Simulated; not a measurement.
# V_O (0) in a 72-atom cell of SiO2 (P3_221), part 2 of 2

One charge state (0) of a vacancy in SiO2 (P3_221), run in a cell of 72 host atoms with 1 O taken out.

Plane-wave PAW DFT, PBEsol; relaxation and single points of a defect supercell.

So far. Step 2 (Relaxing the atoms, PBEsol): Among the atoms that came to bonding distance: Si10–Si20 2.44 Å (from 3.08).

**3. Levels and charges at this geometry**

Level of this step: plane-wave PAW DFT, PBEsol; single point of a neutral defect supercell on the structure relaxed with PBEsol; PAW set soft_1.

The relaxed structure is kept and the sampling changed to a 2×2×2 shifted mesh. This run also reports how far each state near the gap is spread.

The sampling is now a 2×2×2 shifted mesh.

Input file q0.point/input.yaml:

```yaml
crystal:
  checkpoint: "../q0.relax.run"
  host: checkpoint
basis:
  ecutwfc: 420
  xc_grid: 2
hamiltonian:
  xc: pbesol
  pseudopotentials: { kind: paw, paw: { folder: soft_1 }, xc_functional: pbe }
kpoints:
  mp_grid: { grid: [2, 2, 2], shift: [0.5, 0.5, 0.5] }
scf:
  occupations: { method: fermi_dirac, width: 0.01 }
  max_iter: 100
output:
  forces: true
  eigenvalues: true
  charged_corrections:
    epsilon: [2.49, 2.49, 2.52]
    static_epsilon: [4.63, 4.63, 4.85]
    defect_position: [0.293754, 0.427321, 0.440657]
  eigenstates: { localisation: true }
  populations: true
  band_densities: [{ bands: [v1, v1] }, { bands: [c1, c1] }]
  write_density: true
  write_potential: true
  volumetric_format: npy
checkpoint:
  read: "../q0.relax.run"
  write: "../q0.point.run"
  compress: false
  write_wavefunctions: false
  write_every: 100000
```

Run with:

```bash
$ dft run input.yaml --threads 4 --pin off --max-ram 7536MiB --backend cpu --events-out ev --progress --plain --runs-dir out
```

Numbers of over 12 decimals in the logs are rounded to 6 here.

The log of the run:

```text
[...]
crystal.checkpoint: the structure is that of <dir>, a `relax` run, at its step 8: its result, under pbesol at a charge of 0 e; 71 atoms read, 0 with a starting moment; crystal.structure_sha256 for this input is
[...]
Crystal: 71 atoms, lattice volume = 923.038 Å³
Basis set: ecut = 420 eV, 18049 PW (Γ), exchange–correlation on 144×144×150 points (8 copies of the dense FFT grid, shifted against one another)
Bands: 260, of which v1, the nominal top of the filled ones, is band 189 counted from 1 (188 counted from 0)
Symmetry: 1 space group operations
[...]
k-points: 4 of 8 (time reversal used)
[...]
SCF iter   4: F=-41355.394592 eV  HF=-41355.394592 eV  |F-HF|=2.77e-8  |Δ(HF+E_count)|=   1.26e-7  Δρ=2.35e-6  dr2=4.94e-8  ethr=2.65e-11  ⟨swp⟩=11.0  Hψ=8593  notcnv=0
SCF 1 converged in 4 iterations: F = -41355.394592 eV  dr2 = 4.94e-8
[...]
SCF converged after 4 iterations
Free energy (F): -41355.394592 eV
[...]
Internal energy: -41355.394592 eV  (E = F + TS)
E sigma→0 (E₀):  -41355.394592 eV
Fermi energy:    5.475386 eV
[...]
--- Forces (eV/Å), atoms counted from 1 ---
  atom   1  Si     0.00067725     0.00084580    -0.00046835
  atom   2  Si     0.00031493    -0.00431737    -0.00130529
  [... 1 atom left out ...]
  atom   4  O     -0.00859742     0.00115340    -0.00493795
  [... 1 atom left out ...]
  atom   6  O     -0.00683342     0.00085526     0.00543767
  [... 3 atoms left out ...]
  atom  10  Si     0.01237880     0.00444171    -0.00342968
  [... 3 atoms left out ...]
  atom  14  O      0.00257110    -0.00178465    -0.00550937
  [... 1 atom left out ...]
  atom  16  O     -0.00663784     0.00495126    -0.00528433
  [... 3 atoms left out ...]
  atom  20  Si    -0.00152439    -0.00121325     0.00202412
  [... 3 atoms left out ...]
  atom  24  O      0.00521320    -0.00587356     0.00760183
  [... 1 atom left out ...]
  atom  26  O      0.00656890    -0.00620635     0.00608511
  [... 1 atom left out ...]
  atom  28  Si     0.00241814    -0.00282706     0.00352527
  [... 6 atoms left out ...]
  atom  35  O      0.00773600     0.00057406     0.00087280
  [... 36 atoms left out ...]
  max |Σ_I F_I| component: 9.39e-5 eV/Å
--- Band table (eV) ---
[...]
[... further k-points left out ...]
--- Löwdin populations: 71 sites ---
  site symbol       q [e]
     0     Si      2.3021
     1     Si      2.2976
  [... 1 atom left out ...]
     3      O      6.7365
  [... 1 atom left out ...]
     5      O      6.7377
  [... 3 atoms left out ...]
     9     Si      2.6940
  [... 3 atoms left out ...]
    13      O      6.7348
  [... 1 atom left out ...]
    15      O      6.7338
  [... 3 atoms left out ...]
    19     Si      2.6764
  [... 3 atoms left out ...]
    23      O      6.7365
  [... 1 atom left out ...]
    25      O      6.7319
  [... 1 atom left out ...]
    27     Si      2.3000
  [... 6 atoms left out ...]
    34      O      6.7428
  [... 36 atoms left out ...]
  spilling = 0.013865 (of n_electrons = 378.000000)
--- Band densities, each state counted as filled ---
  window                                       electrons  max residual (eV)  cut levels
  bands: [v1, v1]                               2.000000             3.5e-9           0
  bands: [c1, c1]                               2.000000             9.9e-5           0
```

Wall time 78 s (4 threads of Arm Neoverse V1, shared host); peak memory 4.2 GiB.

In the SCF lines HF is the Harris–Foulkes energy and dr2 the Hartree energy of the density residual, in eV; the loop may stop once dr2 is under the threshold and the program's other checks hold. Hψ counts applications of the Hamiltonian.

Under PBEsol at a 2×2×2 shifted mesh the largest force component on this structure is 0.01 eV/Å.

From eigenstates.tsv, first k-point; energies on the run's zero. The participation number counts the atoms that a state is spread over, of 71; bands count from 0.

```tsv
spin	band	energy (eV)	occupation	participation	largest share on	share
both	183	2.044	2.00	37.4	O59	0.05
both	184	2.084	2.00	28.6	O52	0.08
both	185	2.111	2.00	31.0	O34	0.06
both	186	2.132	2.00	37.0	O44	0.05
both	187	2.152	2.00	25.8	O16	0.10
both	188	2.636	2.00	8.7	Si10	0.20
both	189	8.571	0.00	37.3	Si20	0.09
both	190	8.827	0.00	10.5	Si20	0.20
both	191	9.108	0.00	30.1	Si20	0.10
both	192	9.185	0.00	17.3	Si10	0.16
both	193	9.571	0.00	47.4	Si10	0.05
```

Under PBEsol at the first k-point of a 2×2×2 shifted mesh, the highest filled state is spread over 9 of 71 atoms, and the lowest empty one, 5.93 eV above it, is spread over 37 of 71 atoms.

Löwdin populations of the atoms near the centre, and their excess over far atoms of the same element, which can also hold differences between inequivalent host sites (the log counts sites from 0):

```tsv
atom	distance from the centre (Å)	electrons	excess
Si20	1.25	2.676	0.380
Si10	1.42	2.694	0.398
O24	2.15	6.737	-0.005
O16	2.41	6.734	-0.008
O26	2.45	6.732	-0.010
O14	2.46	6.735	-0.007
O4	2.56	6.736	-0.005
O6	2.71	6.738	-0.004
```

Smooth density of the highest filled band in the bc plane at fractional x = 0.294, through the centre, with atoms of Si and O within 0.45 Å of it.

Ten steps, logarithmic in the rise over the least value, from '_' (0.00 Å⁻³) to '@' (0.28 Å⁻³), each cell a mean:
```
__________________________________________________..____
__________________________________________________....__
________________________________________________________
________________________________________________________
________________________________________________________
________________________________________________________
__..::..________________________________________________
__..::..________________________________________________
________________________________________________________
________________________________________________________
__________________..------::____________________________
______________..::==******==::__..::..____________..::..
..__....______::==%%@@@@%%**==..--==--__..____....==++--
..........--::::**@@@@@@@@%%++::==++::::::....--++****==
........==**==::++%%@@@@@@%%==..::::..::::....--++++....
______..==++--..--**##%%##++::..____......____..::::____
________..::..__..--==++==....__________________________
__________________......____..__________________________
____________________________..::::..____________________
____________________________..::::..____________________
____________________________......______________________
________________________________________________________
________________________________________________________
________________________________________________________
```
Columns run along b (9.9 Å), rows up along c (10.9 Å). Atoms in or near the plane, at fractional coordinates: Si at (0.26, 0.00), Si at (0.28, 0.48), O at (0.42, 0.94), Si at (0.76, 0.00), Si at (0.47, 0.35), O at (0.90, 0.43), Si at (0.75, 0.50), O at (0.92, 0.93).

Smooth density of the lowest empty band in the bc plane at fractional x = 0.294, through the centre, with atoms of Si and O within 0.45 Å of it.

Ten steps, logarithmic in the rise over the least value, from '0' (0.03 × 1e-2 Å⁻³) to '9' (2.49 × 1e-2 Å⁻³), each cell a mean:
```
0333233442477503332345534774
1442002441699614411124417996
4652100342366335522303314773
5653101333223455541003332245
5333223344445543443334444566
2330234444444312123444445554
3651234444443113213444444442
0210233333343200023444444431
1112333223444433344443444443
3333332124566555554444455443
3443332246777666544444555433
3333333457887776432333443112
2432013457777876345334425640
4543312567667997478544427971
5665531467778998546334316751
5664311467789886421133321124
3343223456788633223344444444
1102334455665212023444444443
3411344444442022134444444431
0002344444432223344444444431
2223333334443344444333344443
4444333345444444443213455544
4444433345543344443223566543
2344443344310023443434564200
```
Columns run along b (9.9 Å), rows up along c (10.9 Å). Atoms in or near the plane, at fractional coordinates: Si at (0.26, 0.00), Si at (0.28, 0.48), O at (0.42, 0.94), Si at (0.76, 0.00), Si at (0.47, 0.35), O at (0.90, 0.43), Si at (0.75, 0.50), O at (0.92, 0.93).

Electrostatic potential energy in the bc plane at fractional x = 0.294, through the centre, with atoms of Si and O within 0.45 Å of it. With pseudopotentials it is smooth inside the atoms' cores, unlike the true potential.

Ten even steps from '_' (-33 eV) to '@' (10 eV), each cell a mean:
```
@@@@@@@@%%**::____..::____==@@@@@@@@%%**..____..--__..++
##%%%%%%%%##**====**::____..##%%%%%%%%##**====**::____..
----**%%%%%%%%%%%%%%##--::------++######%%%%%%%%**::::--
____::##%%@@@@@@@@@@@@%%**::____::**%%@@@@@@@@@@@@%%**--
....--##@@@@@@@@@@@@@@%%##--____--##@@@@@@@@@@@@@@%%##--
==--++%%@@@@@@@@@@@@@@@@%%##++==**%%@@@@@@@@@@@@@@@@%%##
++::--%%@@@@@@@@@@@@@@@@@@%%**++##@@@@@@@@@@@@@@@@@@@@%%
%%**##@@@@@@@@@@@@@@@@@@@@@@@@%%@@@@@@@@@@@@@@@@@@@@@@@@
@@@@@@@@@@@@@@@@@@@@@@@@@@@@@@@@@@@@@@@@@@@@@@@@@@@@@@@@
@@@@@@@@@@@@@@%%%%%%@@@@@@@@@@@@@@@@@@%%######%%@@@@@@@@
@@@@@@@@@@%%##++==++##%%@@@@@@@@@@@@%%**::....==%%@@@@@@
@@@@@@@@@@%%==__..__==##@@@@@@@@@@@@%%==__--....**%%@@@@
@@@@@@@@@@##--__::__--##%%@@@@@@@@%%##++..____::::::==%%
%%%%%%%%####**::..::**%%##****####++==##**==++++______++
--==**##++**%%%%##%%%%##==..__--****##%%@@%%%%%%--....==
____--##%%%%@@@@@@@@%%**::____..**%%@@@@@@@@@@@@@@##**::
____==##@@@@@@@@@@@@%%##==....==##@@@@@@@@@@@@@@@@%%**::
====##%%@@@@@@@@@@@@@@%%%%##++**%%@@@@@@@@@@@@@@@@@@%%**
++++##@@@@@@@@@@@@@@@@@@@@%%##%%@@@@@@@@@@@@@@@@@@@@@@%%
%%%%@@@@@@@@@@@@@@@@@@@@@@@@@@@@@@@@@@@@@@@@@@@@@@@@@@@@
@@@@@@@@@@@@@@@@@@@@@@@@@@@@@@@@@@@@@@@@@@@@@@@@@@@@@@@@
@@@@@@@@@@%%%%####%%@@@@@@@@@@@@@@@@@@%%%%####%%%%@@@@@@
@@@@@@@@@@##==::..==##@@@@@@@@@@@@@@@@##==....==##@@@@@@
@@@@@@@@%%++......__**##%%@@@@@@@@@@%%++..::::__++##%%@@
```
Columns run along b (9.9 Å; values clipped at the 3rd and 97th percentile), rows up along c (10.9 Å). Atoms in or near the plane, at fractional coordinates: Si at (0.26, 0.00), Si at (0.28, 0.48), O at (0.42, 0.94), Si at (0.76, 0.00), Si at (0.47, 0.35), O at (0.90, 0.43), Si at (0.75, 0.50), O at (0.92, 0.93).

From the caveats of place-levels on the PBEsol run of this state at a 2×2×2 shifted mesh, each cut to its opening words:

- charge 0: its displacements don't fall off away from the defect: farther atoms stand 0.055 Å off the host's places

**4. Summary of results**

```json
{"charge": "0", "total moment": "none, the run has no spin polarisation", "energy gained in the first finished relaxation of this state as set up": "3.49 eV, from the randomly displaced start", "largest displacement from the ideal sites": "0.55 Å", "atoms nearest to the centre": "Si 1.25, Si 1.42, O 2.15, O 2.41, O 2.45, O 2.46 Å", "highest filled state at the first k-point": "spread over 9 of 71 atoms", "lowest empty state at the first k-point": "5.93 eV above it, spread over 37 of 71 atoms"}
```

At charge 0 the cell relaxes by 3.49 eV from its start (a figure that depends in part on that start) in its first finished relaxation; after the last one (PBEsol) atoms stand up to 0.55 Å from the ideal sites; at the first k-point the highest filled state is spread over 9 of 71 atoms and the lowest empty one lies 5.93 eV above it. place-levels (PBEsol) holds charge 0 at 0 μB, and puts (+1/0) at 0.42 eV (no change of the lowest state) and (0/−1) at 6.23 eV above the valence top, with a gap of 5.72 eV. The energy fell by 3.488 eV from the randomly displaced start; against the sites as typed, O24 ends farthest off, by 0.55 Å, once the mean shift is taken out. What this leaves open: PBEsol makes the gap too small and tends to spread out bound carriers.

[Logs are printed without paths, hosts, clocks, repeated set-up lines and the standing remarks that a program may print on its own settings, such as how far it seeks lower states.]

[Hosts, paths, dates, database ids (printed as entryN), source tags and the programs' standing remarks are cut or masked in the printed files.]

[A defect's name tells the site on which it was built; relaxed atoms can leave that site.]

[For some hosts the program warned that the k-mesh of the response run may be too coarse for force constants and the static dielectric constant; such warnings are not shown here.]
